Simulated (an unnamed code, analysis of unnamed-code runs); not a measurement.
# V_S (+1) in a 90-atom cell of MgS (Fm-3m), part 2 of 2

One charge state (+1) of a vacancy in MgS (Fm-3m), run in a cell of 90 host atoms with 1 S taken out.

unnamed code; plane-wave PAW DFT, PBEsol; relaxation and single points of a defect supercell at fixed charge in a uniform background.

So far: Set-up; Relaxation, PBEsol.

### Step 3. Single point

Level of this step: plane-wave PAW DFT, PBEsol; single point of a charged defect supercell on the structure relaxed with PBEsol (unnamed code).

Defect states can disperse in a cell of this size, so the energy is taken again at a 2×2×2 shifted mesh, on the relaxed structure. This run also reports how far each state near the gap is spread, and the spin density at the nuclei.

The sampling is now a 2×2×2 shifted mesh.

qp1_M1.point/input.yaml reads:

```yaml
crystal:
  checkpoint: "../qp1_M1.relax_smeared.run"
  host: checkpoint
total_charge: 1
basis:
  ecutwfc: 420
  xc_grid: 2
hamiltonian:
  xc: pbesol
kpoints:
  mp_grid: { grid: [2, 2, 2], shift: [0.5, 0.5, 0.5] }
magnetization:
  spin_polarized: true
  initial_magnetization: 1
  spin_locking: { lock_magnetization: hard }
scf:
  occupations: { method: fermi_dirac, width: 0.01 }
  max_iter: 60
output:
  forces: true
  eigenvalues: true
  charged_corrections:
    epsilon: 5.53
    static_epsilon: 14.81
    defect_position: [0.5, 0.5, 0.5]
  eigenstates: { localisation: true }
  populations: true
  efg: {}
  band_densities: [{ bands: [v1, v1] }, { bands: [c1, c1] }]
  write_density: true
  write_potential: true
  volumetric_format: npy
checkpoint:
  read: "../qp1_M1.relax_smeared.run"
  write: "../qp1_M1.point.run"
  compress: false
  write_wavefunctions: false
  write_every: 100000
```

The run is started by

```console
$ dft run input.yaml --threads 4 --pin off --max-ram 7536MiB --backend cpu --events-out ev --progress --plain --runs-dir out
```

Numbers of over 12 decimals in the logs are rounded to 6 here.

The program printed:

```text
[...]
crystal.checkpoint: the structure is that of <dir>, a `relax` run, at its step 4: its result, under pbesol at a charge of 1 e; 89 atoms read, 0 with a starting moment; crystal.structure_sha256 for this input is
[...]
Crystal: 89 atoms, lattice volume = 1565.382 Å³
Basis set: ecut = 420 eV, 30567 PW (Γ), exchange–correlation on 150×150×250 points (8 copies of the dense FFT grid, shifted against one another)
Bands: 446, of which v1, the nominal top of the filled ones, is band 357 counted from 1 (356 counted from 0)
Symmetry: 1 space group operations
[...]
k-points: 4 of 8 (time reversal used)
[...]
Starting moments: Σ|m| = 1 μB on 89 of 89 sites; this step starts from the density that it was given
[...]
SCF iter   8: F=-125115.426199 eV  HF=-125115.426199 eV  |F-HF|=1.02e-10  |Δ(HF+E_count)|=   2.37e-9  Δρ=5.68e-8 (↑5.33e-8 ↓5.68e-8)  dr2=3.02e-10  dr2_m=1.75e-12  M=1.000 μB ∫|m|=1.030 μB  ethr=1.24e-12  ⟨swp⟩=4.5  Hψ=14865  notcnv=0
SCF 1 converged in 8 iterations: F = -125115.426199 eV  dr2 = 3.02e-10
[...]
SCF converged after 8 iterations
Stability checked in part: among states of this total moment the steps that led to this state did not find it unstable. No probe was made; neither looks for a lower state of another moment (fixed_total_moment; see scf.lower_state_search)
an eigenvalue changed by more than its tolerance at an iteration that met the thresholds in force, so the SCF went on 1 time: the last check was not made
the last check of whether an eigenvalue changes by more than its tolerance under the output density was not made (no_room)
Magnetization: 1.0000 μB (357.0000 up, 356.0000 down)
Absolute magnetization: 1.0295 μB (∫|ρ↑−ρ↓|, with the PAW one-centre terms)
[...]
Per-site moments (μB) at R_I (Å): [(-5.386525507213066e-6, 1.067375), (4.262062854333169e-5, 1.062013), (-1.1669615833439958e-5, 1.061782), [... 86 left out ...]
Free energy (F): -125115.426199 eV
[...]
Internal energy: -125115.426199 eV  (E = F + TS)
E sigma→0 (E₀):  -125115.426199 eV
Fermi energy:    8.316245 (↑ 8.677211, ↓ 7.476966) eV
[...]
--- Forces (eV/Å), atoms counted from 1 ---
  atom   1  Mg     0.00089221     0.00187297    -0.00132935
  atom   2  S      0.00137796     0.00191650     0.00095237
  [... 35 atoms left out ...]
  atom  38  S     -0.00718210     0.01869383    -0.01801747
  [... 5 atoms left out ...]
  atom  44  S     -0.01508926    -0.01727590    -0.01099381
  [... 1 atom left out ...]
  atom  46  Mg    -0.00247821    -0.00142027     0.04184282
  atom  47  S      0.01631335     0.01597155     0.01041934
  [... 6 atoms left out ...]
  atom  54  Mg    -0.00129679     0.03668807    -0.00289644
  [... 1 atom left out ...]
  atom  56  Mg    -0.03871186     0.00111208     0.00507358
  [... 16 atoms left out ...]
  atom  73  S     -0.01797767     0.00828047     0.01724146
  atom  74  Mg     0.03545140    -0.00081510    -0.00273929
  [... 1 atom left out ...]
  atom  76  Mg     0.00067768    -0.03799864     0.00371017
  [... 7 atoms left out ...]
  atom  84  Mg     0.00244991     0.00113857    -0.03560278
  [... 5 atoms left out ...]
  max |Σ_I F_I| component: 5.01e-7 eV/Å
--- PAW observables at the nuclei: V_zz in 10²¹ V/m², potentials from the cell's mean, atoms counted from 1 ---
  [... 74 lines on atoms farther from the defect left out ...]
  atom  38  S  V_zz =    +1.227476   η = 0.5980   by run symmetry: allowed
            electrostatic potential = -1633.197288 V   contact ρ = 19697.171794 e/Å³   contact ρ_s (e/Å³): all electrons +0.090018, valence +0.092521
  [... 10 lines on atoms farther from the defect left out ...]
  atom  44  S  V_zz =    +1.262483   η = 0.4893   by run symmetry: allowed
[...]
atom  46  Mg V_zz =    +0.873191   η = 0.0150   by run symmetry: allowed
[...]
atom  47  S  V_zz =    +1.258082   η = 0.4940   by run symmetry: allowed
[...]
atom  54  Mg V_zz =    +0.876654   η = 0.0011   by run symmetry: allowed
[...]
atom  56  Mg V_zz =    +0.876764   η = 0.0041   by run symmetry: allowed
[...]
atom  73  S  V_zz =    +1.233836   η = 0.5897   by run symmetry: allowed
[...]
atom  74  Mg V_zz =    +0.878768   η = 0.0047   by run symmetry: allowed
[...]
atom  76  Mg V_zz =    +0.877032   η = 0.0066   by run symmetry: allowed
[...]
atom  84  Mg V_zz =    +0.877940   η = 0.0148   by run symmetry: allowed
[...]
--- Charged-cell corrections in eV (Makov–Payne, q = +1.000 e, ε = 5.530 of the electrons, 14.810 with the ions) ---
[...]
E_corr1          = +0.304172  (monopole, q²α_M/2εL)
  F Makov-Payne    = n/a  (the rows are of the electrons' constant alone; dft place-levels tells what screens the charge)
[...]
--- Band table (eV; the first three rows and the last of 8) ---
[...]
[... further k-points left out ...]
--- Löwdin populations: 89 sites ---
  site symbol       q [e]    m [muB]
     0     Mg      8.5589     0.0000
     1      S      7.2808     0.0001
  [... 35 atoms left out ...]
    37      S      7.2736     0.0118
  [... 5 atoms left out ...]
    43      S      7.2733     0.0119
  [... 1 atom left out ...]
    45     Mg      8.6180     0.0653
    46      S      7.2733     0.0118
  [... 6 atoms left out ...]
    53     Mg      8.6177     0.0647
  [... 1 atom left out ...]
    55     Mg      8.6176     0.0646
  [... 16 atoms left out ...]
    72      S      7.2736     0.0119
    73     Mg      8.6177     0.0647
  [... 1 atom left out ...]
    75     Mg      8.6176     0.0647
  [... 7 atoms left out ...]
    83     Mg      8.6183     0.0656
  [... 5 atoms left out ...]
  spilling = 0.010080 (of n_electrons = 713.000000)
--- Band densities, each state counted as filled ---
  window                                       electrons  max residual (eV)  cut levels
  bands: [v1, v1]                    1.000000 + 1.000000             5.5e-5           0
  bands: [c1, c1]                    1.000000 + 1.000000             1.2e-4           0
```

It took 5.2 min on 4 threads of Intel Xeon Platinum 8488C (Sapphire Rapids), shared host; peak memory 6 GiB; 20 min of CPU time.

Under PBEsol at a 2×2×2 shifted mesh the largest force component on this structure is 0.04 eV/Å.

From eigenstates.tsv, first k-point; energies on the run's zero. The participation number counts the atoms that a state is spread over, of 89; bands count from 0.

| spin | band | energy (eV) | occupation | participation | largest share on | share |
| --- | --- | --- | --- | --- | --- | --- |
| down | 350 | 5.923 | 1.00 | 39.7 | S12 | 0.03 |
| down | 351 | 5.981 | 1.00 | 46.4 | S42 | 0.04 |
| down | 352 | 6.021 | 1.00 | 44.0 | S22 | 0.04 |
| down | 353 | 6.160 | 1.00 | 42.5 | S28 | 0.04 |
| down | 354 | 6.261 | 1.00 | 52.8 | S22 | 0.03 |
| down | 355 | 6.271 | 1.00 | 37.1 | S2 | 0.04 |
| down | 356 | 8.655 | 0.00 | 17.1 | Mg54 | 0.09 |
| down | 357 | 9.672 | 0.00 | 65.3 | Mg41 | 0.03 |
| down | 358 | 9.748 | 0.00 | 58.9 | Mg84 | 0.03 |
| down | 359 | 9.873 | 0.00 | 65.7 | Mg17 | 0.02 |
| down | 360 | 9.895 | 0.00 | 63.6 | Mg5 | 0.04 |
| up | 351 | 5.979 | 1.00 | 46.3 | S42 | 0.04 |
| up | 352 | 6.018 | 1.00 | 43.3 | S22 | 0.04 |
| up | 353 | 6.155 | 1.00 | 42.5 | S28 | 0.04 |
| up | 354 | 6.257 | 1.00 | 52.6 | S22 | 0.03 |
| up | 355 | 6.269 | 1.00 | 36.8 | S2 | 0.04 |
| up | 356 | 7.794 | 1.00 | 15.0 | Mg54 | 0.10 |
| up | 357 | 9.653 | 0.00 | 69.8 | Mg41 | 0.03 |
| up | 358 | 9.718 | 0.00 | 62.5 | Mg84 | 0.03 |
| up | 359 | 9.856 | 0.00 | 62.5 | Mg5 | 0.04 |
| up | 360 | 9.862 | 0.00 | 66.0 | Mg17 | 0.02 |
| up | 361 | 10.092 | 0.00 | 19.1 | Mg46 | 0.14 |

Under PBEsol at the first k-point of a 2×2×2 shifted mesh, the highest filled state is spin up, spread over 15 of 89 atoms, and the lowest empty one, 0.86 eV above it, is spin down, spread over 17 of 89 atoms.

Valence electrons by atom (Löwdin), nearest atoms first, with the excess over far atoms of the same element, which can also hold differences between inequivalent host sites (the log counts sites from 0):

| atom | distance from the centre (Å) | electrons | excess |
| --- | --- | --- | --- |
| Mg74 | 2.70 | 8.618 | 0.059 |
| Mg76 | 2.70 | 8.618 | 0.059 |
| Mg84 | 2.70 | 8.618 | 0.059 |
| Mg46 | 2.70 | 8.618 | 0.059 |
| Mg54 | 2.70 | 8.618 | 0.059 |
| Mg56 | 2.71 | 8.618 | 0.059 |
| S73 | 3.61 | 7.274 | -0.005 |
| S38 | 3.61 | 7.274 | -0.005 |

The atoms' spheres hold 0.24 of the 1 μB, none over 0.02 μB.

Contact couplings A = (2/3) μ0 ge μB gN μN ρs / (2S h), for each element's most abundant magnetic isotope:

| atom | isotope | distance from the centre (Å) | contact spin density (e/Å³) | A (MHz) |
| --- | --- | --- | --- | --- |
| Mg84 | 25Mg | 2.70 | 0.220 | -8.9 |
| Mg46 | 25Mg | 2.70 | 0.218 | -8.9 |
| Mg74 | 25Mg | 2.70 | 0.212 | -8.6 |
| Mg54 | 25Mg | 2.70 | 0.212 | -8.6 |
| Mg76 | 25Mg | 2.70 | 0.212 | -8.6 |
| Mg56 | 25Mg | 2.71 | 0.211 | -8.6 |
| S75 | 33S | 3.63 | 0.129 | 6.6 |
| S55 | 33S | 3.63 | 0.129 | 6.6 |
| S36 | 33S | 3.63 | 0.129 | 6.6 |
| S16 | 33S | 3.63 | 0.129 | 6.5 |

Spin density in the ac plane at fractional y = 0.500, through the centre, with atoms of S within 0.45 Å of it.

Ten even steps from '0' (-0.03 × 1e-2 e/Å³) to '9' (3.64 × 1e-2 e/Å³), each cell a mean:
```
0000000000000000000000000000000
0000000000000000000000000000000
0000000000000000000000000000000
0000000000000000000000000000000
0000000000000000000000000000000
0011000000000011000000000000000
0001100000000001100000000000000
0000001100000000000000000000000
0000000000000000000000000000000
0000000001234433210000000000000
0000000002457787653100000000000
0011000001357999987521001001100
0001100000135789998742100000110
0000000000001346677643100000000
0000000000000001233321000000000
0000000000000000000000000000000
0000000000000000000000001000000
0000000000000011100000000001110
0000000000000000100000000000000
0000000000000000000000000000000
0000000000000000000000000000000
0000000000000000000000000000000
0000000000000000000000000000000
0000000000000000000000000000000
```
Columns run along a (11.0 Å), rows up along c (18.3 Å). Atoms in or near the plane, at fractional coordinates: S at (0.17, 0.10), S at (0.17, 0.30), S at (0.17, 0.50), S at (0.17, 0.70), S at (0.17, 0.90), S at (0.50, 0.10), S at (0.50, 0.30), S at (0.50, 0.70), S at (0.50, 0.90), S at (0.83, 0.10), S at (0.83, 0.30), S at (0.83, 0.50), S at (0.83, 0.70), S at (0.83, 0.90).

Electrostatic potential energy in the ac plane at fractional y = 0.500, through the centre, with atoms of S within 0.45 Å of it. With pseudopotentials it is smooth inside the atoms' cores, unlike the true potential.

Ten even steps from '_' (-29 eV) to '@' (10 eV), each cell a mean:
```
@@@@@@%%@@@@@@@@@@@@@@@@@@@@%%@@@@@@@@@@@@@@@@@@%%@@@@@@@@@@@@
@@@@##::..::++%%@@@@@@@@%%--....--##@@@@@@@@@@++....--**@@@@@@
@@@@%%==__..__::%%@@@@@@@@**....____**@@@@@@@@##::....__==%%@@
@@@@@@@@%%**==++%%@@@@@@@@@@%%**++++##@@@@@@@@@@@@##++==**%%@@
@@@@@@@@@@@@@@@@@@@@@@@@@@@@@@@@@@@@@@@@@@@@@@@@@@@@@@@@@@@@@@
@@@@@@%%%%@@@@@@@@@@@@@@@@%%%%%%@@@@@@@@@@@@@@%%##%%@@@@@@@@@@
@@@@##::__..--##@@@@@@@@%%--__..::**@@@@@@@@@@++____..==%%@@@@
@@@@@@**....__..##@@@@@@@@##::..____**@@@@@@@@%%==....__==%%@@
@@@@@@@@@@##****%%@@@@@@@@@@@@##****%%@@@@@@@@@@@@%%##**##@@@@
@@@@@@@@@@@@@@@@@@@@@@@@@@@@@@@@@@@@@@@@@@@@@@@@@@@@@@@@@@@@@@
@@@@%%****##@@@@@@@@@@@@@@@@@@@@@@@@@@@@@@@@@@##****%%@@@@@@@@
@@@@##::__....++@@@@@@@@@@@@@@@@@@@@@@@@@@@@%%==____..--##@@@@
@@@@@@##--..__..##@@@@@@@@@@@@@@@@@@@@@@@@@@@@%%++::..__==%%@@
@@@@@@@@@@@@%%%%@@@@@@@@@@@@@@@@@@@@@@@@@@@@@@@@@@@@%%%%%%@@@@
@@@@@@@@@@@@@@@@@@@@@@@@@@@@@@@@@@@@@@@@@@@@@@@@@@@@@@@@@@@@@@
@@@@##++==++%%@@@@@@@@@@%%++--==**@@@@@@@@@@%%**--==**%%@@@@@@
@@@@##::__....==%%@@@@@@%%==__..__::##@@@@@@@@++__......**@@@@
@@@@@@%%++::..--##@@@@@@@@@@**--::::**@@@@@@@@@@##==::::++%%@@
@@@@@@@@@@@@@@@@@@@@@@@@@@@@@@@@@@@@@@@@@@@@@@@@@@@@@@@@@@@@@@
@@@@@@@@@@@@@@@@@@@@@@@@@@@@@@@@@@@@@@@@@@@@@@@@@@@@@@@@@@@@@@
@@@@##--::--**@@@@@@@@@@%%==::--++%%@@@@@@@@%%++::::==##@@@@@@
@@@@%%--__..__--%%@@@@@@@@++__..__..##@@@@@@@@**..__..__++@@@@
@@@@@@@@##==--==%%@@@@@@@@@@##++----**@@@@@@@@@@%%**----++%%@@
@@@@@@@@@@@@@@@@@@@@@@@@@@@@@@@@@@@@@@@@@@@@@@@@@@@@@@@@@@@@@@
```
Columns run along a (11.0 Å; values clipped at the 3rd and 97th percentile), rows up along c (18.3 Å). Atoms in or near the plane, at fractional coordinates: S at (0.17, 0.10), S at (0.17, 0.30), S at (0.17, 0.50), S at (0.17, 0.70), S at (0.17, 0.90), S at (0.50, 0.10), S at (0.50, 0.30), S at (0.50, 0.70), S at (0.50, 0.90), S at (0.83, 0.10), S at (0.83, 0.30), S at (0.83, 0.50), S at (0.83, 0.70), S at (0.83, 0.90).

Valence density in the ac plane at fractional y = 0.500, through the centre, with atoms of S within 0.45 Å of it. It is the smooth field of the valence electrons, not physical close to the nuclei.

Ten even steps from '0' (0.0 e/Å³) to '9' (1.1 e/Å³), each cell a mean:
```
0123211000012232100000123210000
0259876310014898741001379875200
0137848941002685695200148659731
0001367641000125675210002467631
0000001110000000011000000001110
0123321000012332100001234321000
0159877410014897752001379777310
0025857951001586696200137769831
0001245542000024564210001345421
0000000000000000000000000000000
0135642100000000000001246531000
0159858620000000000000379677410
0014778952000000000000026879731
0000123321000000000000000234321
0011100000001110000000111100000
0247763100013787520001368753100
0149748731013784684100269559520
0013689852000257896210014789731
0000012221000001122100000112210
0112110000001221000000122110000
0258875200014787631001368874100
0148748831002784695100259649620
0002578741000146885210013578631
0000011110000000111100000011110
```
Columns run along a (11.0 Å), rows up along c (18.3 Å). Atoms in or near the plane, at fractional coordinates: S at (0.17, 0.10), S at (0.17, 0.30), S at (0.17, 0.50), S at (0.17, 0.70), S at (0.17, 0.90), S at (0.50, 0.10), S at (0.50, 0.30), S at (0.50, 0.70), S at (0.50, 0.90), S at (0.83, 0.10), S at (0.83, 0.30), S at (0.83, 0.50), S at (0.83, 0.70), S at (0.83, 0.90).

From the caveats of place-levels on the PBEsol run of this state at a 2×2×2 shifted mesh, each cut to its opening words:

- charge +1 (1 μB): its displacements don't fall off away from the defect: farther atoms stand 0.01 Å off the host's places

### Step 4. What came out

```yaml
charge: +1
total_moment: 1.00 μB, locked in the input
energy_gained_in_the_first_finished_relaxation_of_this_state_as_set_up: 0.88 eV, from the randomly displaced start
largest_displacement_from_the_ideal_sites: 0.11 Å
atoms_nearest_to_the_centre: Mg 2.70, Mg 2.70, Mg 2.70, Mg 2.70, Mg 2.70, Mg 2.71 Å
highest_filled_state_at_the_first_k_point: spin up, spread over 15 of 89 atoms
lowest_empty_state_at_the_first_k_point: 0.86 eV above it, spin down, spread over 17 of 89 atoms
largest_contact_hyperfine_coupling: -8.9 MHz (25Mg, Mg84)
```

At charge +1 the cell relaxes by 0.88 eV from its start (a figure that depends in part on that start) in its first finished relaxation; after the last one (PBEsol) atoms stand up to 0.11 Å from the ideal sites; at the first k-point the highest filled state is spread over 15 of 89 atoms and the lowest empty one lies 0.86 eV above it. place-levels (PBEsol) holds charge +1 at 1 μB. The energy fell by 0.881 eV from the randomly displaced start; against the sites as typed, Mg46 ends farthest off, by 0.11 Å, once the mean shift is taken out. Against a neutral run at the same places, place-levels reads the difference in charge as narrow (1.00 Å where it is widest against the cell, wide from 1.55 Å); the carrier so read can be that of either run. Limits: PBEsol makes the gap too small and tends to spread out bound carriers.

[Logs are printed without paths, hosts, clocks, repeated set-up lines and the standing remarks that a program may print on its own settings, such as how far it seeks lower states.]

[Hosts, paths, dates, database ids (printed as entryN), source tags and the programs' standing remarks are cut or masked in the printed files.]

[A defect's name tells the site on which it was built; relaxed atoms can leave that site.]

[For some hosts the program warned that the k-mesh of the response run may be too coarse for force constants and the static dielectric constant; such warnings are not shown here.]
